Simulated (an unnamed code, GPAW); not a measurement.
# Optical response of a layer of BiAsP2 (model structure)

Wanted: the polarisability per area and the absorbance of a BiAsP2 (model structure) sheet. The cell was made here by substitution or stacking, whether or not such a phase is known. The cell is first relaxed with the unnamed code.

Main program and level: GPAW 26.7.0; DFT, LDA, plane-wave PAW (GPAW data sets), scalar-relativistic, RPA, optical limit.

### 1. The structure

The cell holds 4 atoms: 1 Bi, 1 As and 2 P. Cell: a = 4.920 Å, b = 3.716 Å, c = 28.848 Å, α = 90.0°, β = 90.0°, γ = 90.0°. The As of the upper face replaced by Bi in a single layer of AsP. Vacuum lies along c. The height across the vacuum is the one that the program set for its solve, not the one typed.

Structure file:

```cif
data_structure
_symmetry_space_group_name_H-M 'P 1'
_symmetry_Int_Tables_number 1
_cell_length_a 4.9200
_cell_length_b 3.7162
_cell_length_c 28.8479
_cell_angle_alpha 90.000
_cell_angle_beta 90.000
_cell_angle_gamma 90.000
_cell_volume 527.44
loop_
_atom_site_label
_atom_site_type_symbol
_atom_site_fract_x
_atom_site_fract_y
_atom_site_fract_z
_atom_site_occupancy
Bi1 Bi 0.65625 0.50000 0.36242 1
As2 As 0.47109 0.50000 0.27493 1
P3 P 0.00000 0.00000 0.35788 1
P4 P 0.12734 0.00000 0.27947 1
```

### 2. Relaxation

The structure was built or cut out here, so it is relaxed before any spectrum is computed.

This step: DFT, LDA, plane-wave PAW, default files, scalar-relativistic, relaxation (unnamed code).

Input file input.yaml:

```yaml
crystal:
  lattice:
    - [4.91995265, 0.0, 0.0]
    - [0.0, 3.71619514, 0.0]
    - [0.0, 0.0, 18.38614449]
  atoms:
    - { symbol: Bi, position: [0.65624906, 0.5, 0.5686367] }
    - { symbol: As, position: [0.47109354, 0.5, 0.4313633] }
    - { symbol: P, position: [0.0, 0.0, 0.56151753] }
    - { symbol: P, position: [0.12734261, 0.0, 0.43848247] }
  periodic: [true, true, false]
kpoints:
  mp_grid: { grid: [5, 6, 1] }
scf:
  occupations: { method: fermi_dirac, width: 0.05 }
hamiltonian:
  xc: lda
output:
  forces: true
  stress: true
  write_density: true
  write_potential: true
  elf: true
  volumetric_format: npy
relax:
  f_tol: 0.02
  max_steps: 50
  cell: {}
```

Run with:

```sh
dft run input.yaml --threads 1 --pin off --max-ram 4096MiB --backend cpu --events-out ev --progress --plain --runs-dir out
```

Numbers of over 12 decimals in the logs are rounded to 6 here.

The program printed:

```text
Warning: crystal.periodic: the lattice vector that does not repeat stood 0.000° off the slab's normal, 18.386 Å along it as the deck builds it. The run solves the slab on a vector along the normal, 28.848 Å long, with every atom where it was (on the deck's vector they left 15.86 Å outside them, and the widest stretch free of ions among them is 2.26 Å). A fractional position that the run reports is one of the run's ce [...]
crystal.periodic: the lattice vector that does not repeat stood 0.000° off the slab's normal, 18.386 Å along it as the deck builds it. The run solves the slab on a vector along the normal, 28.848 Å long, with every atom where it was (on the deck's vector they left 15.86 Å outside them, and the widest stretch free of ions among them is 2.26 Å). A fractional position that the run reports is one of the run's cell, which [...]
Engine: dft, aarch64-unknown-linux-gnu
Pseudopotentials: kind: paw
Pseudopotential: Bi, paw, valence charge 15, recommended cutoff 420 eV (normal), Bi.paw
Pseudopotential: As, paw, valence charge 15, recommended cutoff 420 eV (normal), As.paw
Pseudopotential: P, paw, valence charge 5, recommended cutoff 420 eV (normal), P.paw
Functional definition: SPW92
  exchange = slater_x
  correlation = pw_c
Crystal: 4 atoms, lattice volume = 527.440 Å³
Basis set: ecut = 420 eV, 10353 PW (Γ)
Bands: 24, of which v1, the nominal top of the filled ones, is band 20 counted from 1 (19 counted from 0)
Symmetry: 2 space group operations
Space group: Pm (ITA 6), of the structure as read, at distance tolerance 8.1e-5 Å
k-points: 12 of 30 (time reversal used)
Non-local potential: Bi, projectors of the file, l = 0: 2, l = 1: 2, l = 2: 2, l = 3: 2
Non-local potential: As, projectors of the file, l = 0: 2, l = 1: 2, l = 2: 3, l = 3: 1
Non-local potential: P, projectors of the file, l = 0: 2, l = 1: 2, l = 2: 2
PAW form: soft (Blöchl's): semilocal exchange-correlation on the pseudo side does not see the compensation charge
PAW frozen core: Bi, regenerated for the run's functional, and the local potential with it (the file was generated under x = pbe(κ = 0.804, μ = 0.219515), c = pbe(β = 0.066725))
PAW frozen core: As, regenerated for the run's functional, and the local potential with it (the file was generated under x = pbe(κ = 0.804, μ = 0.219515), c = pbe(β = 0.066725))
PAW frozen core: P, regenerated for the run's functional, and the local potential with it (the file was generated under x = pbe(κ = 0.804, μ = 0.219515), c = pbe(β = 0.066725))
PAW one-centre angular grid: Bi, 590 points (default); XC on 64 Gauss nodes
PAW one-centre angular grid: As, 590 points (default); XC on 64 Gauss nodes
PAW one-centre angular grid: P, 110 points (default); XC on 64 Gauss nodes
Initial density: superposition of atomic densities (neutral atoms: chi_scale 0, normalization atom), corrected by the library's trained network
Initial wavefunctions: pseudopotential atomic-orbital guess
Functional: x = slater, c = lda
SCF iter   1: F=—  HF=-18310.052595 eV  |F-HF|=—  |Δ(HF+E_count)|=         —  Δρ=2.23e-3  dr2=7.95e-2  ethr=1.77e-3  ⟨swp⟩=12.1  Hψ=2010  notcnv=0
preconditioner: auto → Resta (q_TF=auto, 1.775 Å⁻¹)  ε∞=1.8  [insulator: Δε(μ)=0.966 eV  Ē_g=7.893 eV  σ=0.050 eV  W_gap=1.00  n_scr=48 (ndim 8)  ℏωp=7.2 eV  f_vac=0.764  D(μ)=0.00/eV (n_scr^D=0)  ε∞_Penn≈1.8  vacuum switching on, ρ_ref=4.5e-3 e/Å³]
SCF iter   2: F=—  HF=-18310.053131 eV  |F-HF|=—  |Δ(HF+E_count)|=   5.35e-4  Δρ=1.56e-3  dr2=1.29e-1  ethr=1.99e-4  ⟨swp⟩=4.4  Hψ=671  notcnv=0
SCF iter   3: F=—  HF=-18310.040862 eV  |F-HF|=—  |Δ(HF+E_count)|=   1.23e-2  Δρ=8.67e-4  dr2=1.08e-2  ethr=1.99e-4  ⟨swp⟩=2.8  Hψ=404  notcnv=0
SCF iter   4: F=—  HF=-18310.040054 eV  |F-HF|=—  |Δ(HF+E_count)|=   8.09e-4  Δρ=4.19e-4  dr2=6.47e-4  ethr=2.69e-5  ⟨swp⟩=2.6  Hψ=355  notcnv=0
SCF iter   5: F=—  HF=-18310.040256 eV  |F-HF|=—  |Δ(HF+E_count)|=   2.03e-4  Δρ=1.01e-4  dr2=5.43e-5  ethr=1.62e-6  ⟨swp⟩=3.2  Hψ=616  notcnv=0
SCF iter   6: F=—  HF=-18310.040148 eV  |F-HF|=—  |Δ(HF+E_count)|=   1.09e-4  Δρ=4.12e-5  dr2=1.04e-5  ethr=1.36e-7  ⟨swp⟩=2.9  Hψ=597  notcnv=0
SCF iter   7: F=—  HF=-18310.040151 eV  |F-HF|=—  |Δ(HF+E_count)|=   3.36e-6  Δρ=1.13e-5  dr2=8.65e-7  ethr=2.61e-8  ⟨swp⟩=3.0  Hψ=494  notcnv=0
SCF iter   8: F=-18310.040151 eV  HF=-18310.040151 eV  |F-HF|=1.44e-8  |Δ(HF+E_count)|=   7.92e-8  Δρ=3.40e-6  dr2=8.89e-8  ethr=2.50e-10  ⟨swp⟩=14.2  Hψ=3529  notcnv=0
SCF 1 converged in 8 iterations: F = -18310.040151 eV  dr2 = 8.89e-8
  greatest PAW one-centre occupation: 0.999 electrons in one spin orbital (limit 2), on the As atom at site 1 (counted from 0), in its partial waves of l = 2
relax step   1: F+E_penalty+E_count = -18310.04015131 eV  Δ(F+E_penalty+E_count) = +0.000e0 eV  max|allowed force component| = 1.814e0 eV/Å  Δτ_max = 0.0000 Å  P = -1.013 N/m  Ω = 527.440 Å³  fix = [c, alpha, beta]  reactions: c +0.000 N/m; beta +0.000 N/m/rad  (8 SCF iters, dr2 threshold 1.00e-7 eV, accepted)
Crystal: 4 atoms, lattice volume = 509.613 Å³
Basis set: ecut = 420 eV, 9905 PW (Γ)
Initial density: handed on by an earlier stage of this run
Initial wavefunctions: those handed on with the density
iter 1 solved again at ethr=4.53e-4 eV; its pass at ethr=3.10e-3 eV (dr2=1.81e-1 eV) is discarded
SCF iter   1: F=—  HF=-18310.370012 eV  |F-HF|=—  |Δ(HF+E_count)|=         —  Δρ=4.44e-3  dr2=1.84e-1  ethr=4.53e-4  ⟨swp⟩=2.1  Hψ=2535  notcnv=0
preconditioner: auto → Resta (q_TF=auto, 1.785 Å⁻¹)  ε∞=1.9  [insulator: Δε(μ)=0.345 eV  Ē_g=7.909 eV  σ=0.050 eV  W_gap=0.93  n_scr=48 (ndim 8)  ℏωp=7.4 eV  f_vac=0.758  D(μ)=0.11/eV (n_scr^D=0)  ε∞_Penn≈1.9  vacuum switching on, ρ_ref=4.5e-3 e/Å³]
SCF iter   2: F=—  HF=-18310.357662 eV  |F-HF|=—  |Δ(HF+E_count)|=   1.24e-2  Δρ=2.42e-3  dr2=2.82e-1  ethr=4.53e-4  ⟨swp⟩=5.1  Hψ=571  notcnv=0
preconditioner: auto → LDOS  [insulator: Δε(μ)=0.166 eV  Ē_g=7.866 eV  σ=0.050 eV  W_gap=0.66  n_scr=48 (ndim 8)  ℏωp=7.4 eV  f_vac=0.758  D(μ)=0.50/eV (n_scr^D=2)  ε∞_Penn≈1.9  β→1.0]
SCF iter   3: F=—  HF=-18310.335052 eV  |F-HF|=—  |Δ(HF+E_count)|=   2.26e-2  Δρ=1.20e-3  dr2=3.69e-2  ethr=4.53e-4  ⟨swp⟩=3.7  Hψ=452  notcnv=0
SCF iter   4: F=—  HF=-18310.332251 eV  |F-HF|=—  |Δ(HF+E_count)|=   2.80e-3  Δρ=4.73e-4  dr2=1.67e-3  ethr=9.23e-5  ⟨swp⟩=3.1  Hψ=498  notcnv=0
SCF iter   5: F=—  HF=-18310.331993 eV  |F-HF|=—  |Δ(HF+E_count)|=   2.58e-4  Δρ=1.28e-4  dr2=9.05e-5  ethr=4.18e-6  ⟨swp⟩=2.7  Hψ=524  notcnv=0
SCF iter   6: F=—  HF=-18310.331881 eV  |F-HF|=—  |Δ(HF+E_count)|=   1.12e-4  Δρ=3.98e-5  dr2=8.69e-6  ethr=2.26e-7  ⟨swp⟩=3.3  Hψ=577  notcnv=0
[...]
relax step   5: F+E_penalty+E_count = -18310.52940448 eV  Δ(F+E_penalty+E_count) = -2.937e-2 eV  max|allowed force component| = 1.337e-1 eV/Å  Δτ_max = 0.0506 Å  P = -0.128 N/m  Ω = 477.858 Å³  energy of the carried Pulay correction = +2.184e-3 eV  fix = [c, alpha, beta]  reactions: c -0.000 N/m; beta +0.000 N/m/rad  (7 SCF iters, dr2 threshold 4.00e-7 eV, accepted)
[...]
relax step   6: F+E_penalty+E_count = -18310.56032395 eV  Δ(F+E_penalty+E_count) = -3.092e-2 eV  max|allowed force component| = 2.306e-1 eV/Å  Δτ_max = 0.0921 Å  P = +0.535 N/m  Ω = 457.124 Å³  energy of the carried Pulay correction = +3.163e-3 eV  fix = [c, alpha, beta]  reactions: c +0.000 N/m; beta -0.000 N/m/rad  (7 SCF iters, dr2 threshold 4.00e-7 eV, accepted)
[...]
relax step   7: F+E_penalty+E_count = -18310.56573612 eV  Δ(F+E_penalty+E_count) = -5.412e-3 eV  max|allowed force component| = 1.692e-1 eV/Å  Δτ_max = 0.0128 Å  P = +0.478 N/m  Ω = 455.820 Å³  energy of the carried Pulay correction = +3.226e-3 eV  fix = [c, alpha, beta]  reactions: c +0.000 N/m; beta -0.000 N/m/rad  (5 SCF iters, dr2 threshold 4.00e-7 eV, accepted)
[...]
relax step   8: F+E_penalty+E_count = -18310.57008687 eV  Δ(F+E_penalty+E_count) = -4.351e-3 eV  max|allowed force component| = 7.347e-2 eV/Å  Δτ_max = 0.0150 Å  P = +0.109 N/m  Ω = 458.274 Å³  energy of the carried Pulay correction = +3.108e-3 eV  fix = [c, alpha, beta]  reactions: c +0.000 N/m; beta -0.000 N/m/rad  (6 SCF iters, dr2 threshold 4.00e-7 eV, accepted)
[...]
relax step   9: F+E_penalty+E_count = -18310.57057977 eV  Δ(F+E_penalty+E_count) = -4.929e-4 eV  max|allowed force component| = 1.592e-2 eV/Å  Δτ_max = 0.0054 Å  P = -0.019 N/m  Ω = 458.795 Å³  energy of the carried Pulay correction = +3.083e-3 eV  fix = [c, alpha, beta]  reactions: c +0.000 N/m; beta +0.000 N/m/rad  (5 SCF iters, dr2 threshold 3.37e-7 eV, accepted)
Initial wavefunctions: pseudopotential atomic-orbital guess (no wavefunctions were taken with the density)
iter 1 solved again at ethr=4.99e-7 eV; its pass at ethr=3.10e-3 eV (dr2=2.00e-4 eV) is discarded
SCF iter   1: F=—  HF=-18310.569023 eV  |F-HF|=—  |Δ(HF+E_count)|=         —  Δρ=5.21e-5  dr2=1.86e-6  ethr=4.99e-7  ⟨swp⟩=6.7  Hψ=3521  notcnv=0
preconditioner: auto → Resta (q_TF=auto, 1.817 Å⁻¹)  ε∞=1.9  [insulator: Δε(μ)=0.415 eV  Ē_g=8.186 eV  σ=0.050 eV  W_gap=0.97  n_scr=48 (ndim 8)  ℏωp=7.8 eV  f_vac=0.757  D(μ)=0.07/eV (n_scr^D=0)  ε∞_Penn≈1.9  vacuum switching on, ρ_ref=4.9e-3 e/Å³]
SCF iter   2: F=—  HF=-18310.568957 eV  |F-HF|=—  |Δ(HF+E_count)|=   6.54e-5  Δρ=2.65e-5  dr2=5.23e-7  ethr=4.66e-9  ⟨swp⟩=3.0  Hψ=589  notcnv=0
SCF iter   3: F=—  HF=-18310.568995 eV  |F-HF|=—  |Δ(HF+E_count)|=   3.78e-5  Δρ=6.60e-6  dr2=8.08e-8  ethr=1.31e-9  ⟨swp⟩=3.4  Hψ=554  notcnv=0
SCF iter   4: F=—  HF=-18310.569000 eV  |F-HF|=—  |Δ(HF+E_count)|=   5.34e-6  Δρ=2.07e-6  dr2=2.38e-7  ethr=2.02e-10  ⟨swp⟩=2.6  Hψ=546  notcnv=0
SCF iter   5: F=—  HF=-18310.569001 eV  |F-HF|=—  |Δ(HF+E_count)|=   2.83e-7  Δρ=8.60e-7  dr2=1.39e-8  ethr=2.02e-10  ⟨swp⟩=2.8  Hψ=415  notcnv=0
SCF iter   6: F=—  HF=-18310.569001 eV  |F-HF|=—  |Δ(HF+E_count)|=   1.12e-7  Δρ=2.93e-7  dr2=2.89e-10  ethr=3.48e-11  ⟨swp⟩=2.8  Hψ=446  notcnv=0
SCF iter   7: F=—  HF=-18310.569001 eV  |F-HF|=—  |Δ(HF+E_count)|=   4.61e-9  Δρ=7.75e-8  dr2=2.62e-11  ethr=1.00e-12  ⟨swp⟩=11.7  Hψ=2613  notcnv=0
SCF iter   8: F=-18310.569001 eV  HF=-18310.569001 eV  |F-HF|=2.18e-11  |Δ(HF+E_count)|=  6.18e-10  Δρ=2.69e-8  dr2=2.73e-12  ethr=1.00e-12  ⟨swp⟩=8.9  Hψ=1632  notcnv=0
SCF 10 converged in 8 iterations: F = -18310.569001 eV  dr2 = 2.73e-12
relax step  10: F+E_penalty+E_count = -18310.56900079 eV  Δ(F+E_penalty+E_count) = +1.579e-3 eV  max|allowed force component| = 1.599e-2 eV/Å  Δτ_max = 0.0000 Å  P = -0.027 N/m  Ω = 458.795 Å³  fix = [c, alpha, beta]  reactions: c +0.000 N/m; beta +0.000 N/m/rad  stress off target by 3.04e-2 N/m on what of the cell is left free  SCF on the basis re-selected at this cell (its energy is not comparable with the rows above)  (8 SCF iters)
basis re-selected at this cell: Δ(F+E_penalty+E_count) = +1.579e-3 eV, ΔP = -0.008 N/m vs the last step (what re-selecting the basis moved, of the pressure what is left beyond the Pulay correction that the steps carried, after the strain that the cell walked since its last selection, with what the two solves' SCF thresholds leave and, on support functions, any second-order correction that the steps lacked; it is no measure of the basis error at this ecutwfc). The dense FFT grid was sized anew with the basis: this SCF ran on 30×27×200 points, the steps before it on 36×25×200, so part of this shift can come from that change (see relax.cell in the input reference). [rest of the remark cut]
WARN: The output density's exchange-correlation potential varies sharply where the density is thin. Do not read a vacuum level from v_tot or v_xc, or from such a field of the output density. On a cell that repeats whose density bears no net charge and no dipole along the vacuum's axis use v_es (v_loc + v_h of the components); under efield.dipole_correction with no amplitude use v_es + v_field, which holds any externa [...]
SCF converged after 8 iterations
Free energy (F): -18310.569001 eV
Harris-Foulkes:  -18310.569001 eV  (|F-HF|=2.18e-11)
Internal energy: -18310.568039 eV  (E = F + TS)
E sigma→0 (E₀):  -18310.568520 eV
Entropy (-TS):   -0.000962 eV (-0.240 meV/atom)
Fermi energy:    -3.988758 eV
--- Per-component energies (eV) ---
  E_band       = -879.900487
  E_kinetic    = 547.185201
  E_local      = -54869.850110  (includes V_loc(G=0)·N_el)
  E_nonlocal   = -30.623083
  E_hartree    = 26948.162588
  E_xc         = -350.934747
  E_vxc        = -344.799338  (∫ρ·V_xc dr)
  E_paw        = -13186.316391  (= ΣΔE_a)
  E_vpaw       = -78.137748  (= ΣTr[D̂ρ^β])
  E_aug_tail   = -0.000515  (compensation charges beyond the density's cutoff)
  E_ewald      = 22629.503970
  E_core_change = 2.305048  (= ΣΔE_core)
  E_smearing   = -0.000962  (= −TS)
  E_closure    = -0.000000  (closes the sum)
  Σ components = -18310.569001   (vs F -18310.569001, Δ=0.00e0)
--- Forces (eV/Å), atoms counted from 1 ---
  atom   1  Bi    -0.01020708     0.00000000    -0.00621827
  atom   2  As     0.01500313     0.00000000    -0.00326470
  atom   3  P      0.01122136     0.00000000     0.00593055
  atom   4  P     -0.01598075     0.00000000     0.00412813
  max |Σ_I F_I| component: 5.76e-4 eV/Å
--- 2D stress c σ (N/m, compression-positive) ---
       -0.023092      -0.000000      -0.000000
       -0.000000      -0.030430      -0.000000
       -0.000000      -0.000000      -0.000000
  P = ½ c Tr σ = -0.0268 N/m
--- Band table (eV; the first three rows and the last of 12) ---
  k-point 0: bands = [... 16 lower, -8.0524, -6.1573, -5.8322, -4.9988, -3.7902, -3.0446, -1.3212, -0.8912]
  k-point 1: bands = [... 16 lower, -8.0355, -6.1755, -5.7818, -5.1467, -3.6747, -2.2489, -1.8317, -1.0084]
  k-point 2: bands = [... 16 lower, -7.4581, -6.3735, -5.6856, -5.3691, -3.4441, -3.0338, -2.7098, -1.7806]
  k-point 11: bands = [... 16 lower, -8.6150, -8.1941, -6.5896, -6.0125, -2.2710, -1.9044, -0.5109, -0.4310]
  the weakly bound empty levels are not read free of the cell's end (no_gap_told)
--- Relaxed structure (9 steps of the walk, 9 accepted, 1 SCFs on fresh bases) ---
  F+E_penalty+E_count = -18310.56900079 eV   max|allowed force component| = 1.599e-2 eV/Å   (the final SCF, on the basis selected at the relaxed cell)
  cell:  # Å, volume = 458.7945 Å³
    - [4.245142, 7.048152527775611e-17, 0]
    - [5.323691513514554e-17, 3.746386, 0]
    - [0, 0, 28.847857]
  atoms:
    - { symbol: Bi, position: [0.619806, 0.5, 0.370016] }
    - { symbol: As, position: [0.476657, 0.5, 0.276911] }
    - { symbol: P, position: [0.041724, -6.13272527649541e-18, 0.351094] }
    - { symbol: P, position: [0.116499, 1.5939048414307847e-18, 0.276676] }
```

Elapsed: 2.8 min, on 1 thread of Arm Neoverse V1, shared host; peak memory 0.56 GiB.

With the open boundary the program solves in a cell lengthened to 28.8 Å along the normal; volumes below are of that cell.

Relaxation path:

| step | energy less that of the first step (eV) | largest force component (eV/Å) | volume (Å³) |
| --- | --- | --- | --- |
| 1 | 0.0000 | 1.8139 | 527.44 |
| 2 | -0.2917 | 0.7353 | 509.61 |
| 3 | -0.4030 | 0.5479 | 498.09 |
| 4 | -0.4599 | 0.1537 | 489.09 |
| 5 | -0.4893 | 0.1337 | 477.86 |
| 6 | -0.5202 | 0.2306 | 457.12 |
| 7 | -0.5256 | 0.1692 | 455.82 |
| 8 | -0.5299 | 0.0735 | 458.27 |
| 9 | -0.5304 | 0.0159 | 458.79 |
| 10* | -0.5288 | 0.0160 | 458.79 |

Relaxation steps marked * repeat the geometry before them on a plane-wave basis chosen anew for their cell, so energy and pressure can jump there.

Forces are held to the 2 operations that the run works with; a distortion that breaks them can't arise in this run.

| cell as run | before | after | change |
| --- | --- | --- | --- |
| a (Å) | 4.920 | 4.245 | -13.7 % |
| b (Å) | 3.716 | 3.746 | +0.8 % |

The atoms that moved most (Å, along periodic axes as changes of fractional coordinates times the final cell, across vacuum about the mean position):

| atom | dx | dy | dz | length |
| --- | --- | --- | --- | --- |
| Bi1 | -0.155 | 0.000 | 0.219 | 0.268 |
| P3 | 0.177 | 0.000 | -0.196 | 0.264 |
| P4 | -0.046 | 0.000 | -0.080 | 0.093 |
| As2 | 0.024 | 0.000 | 0.057 | 0.062 |

Final coordinates:

```xyz
4
Lattice="4.2451 0.0000 0.0000 0.0000 3.7464 0.0000 0.0000 0.0000 28.8479" Properties=species:S:1:pos:R:3
Bi    2.6312    1.8732   10.6742
As    2.0235    1.8732    7.9883
P     0.1771    0.0000   10.1283
P     0.4946    0.0000    7.9815
```

The relaxation ends with a largest force component of 0.016 eV/Å.

[end of part 1 of 2]

[Machine, clock and banner lines and Python warnings are left out of the logs.]

[Logs are printed without paths, hosts, clocks, repeated set-up lines and the standing remarks that a program may print on its own settings, such as how far it seeks lower states.]

[Hosts, paths, dates, database ids (printed as entryN), source tags and the programs' standing remarks are cut or masked in the printed files.]
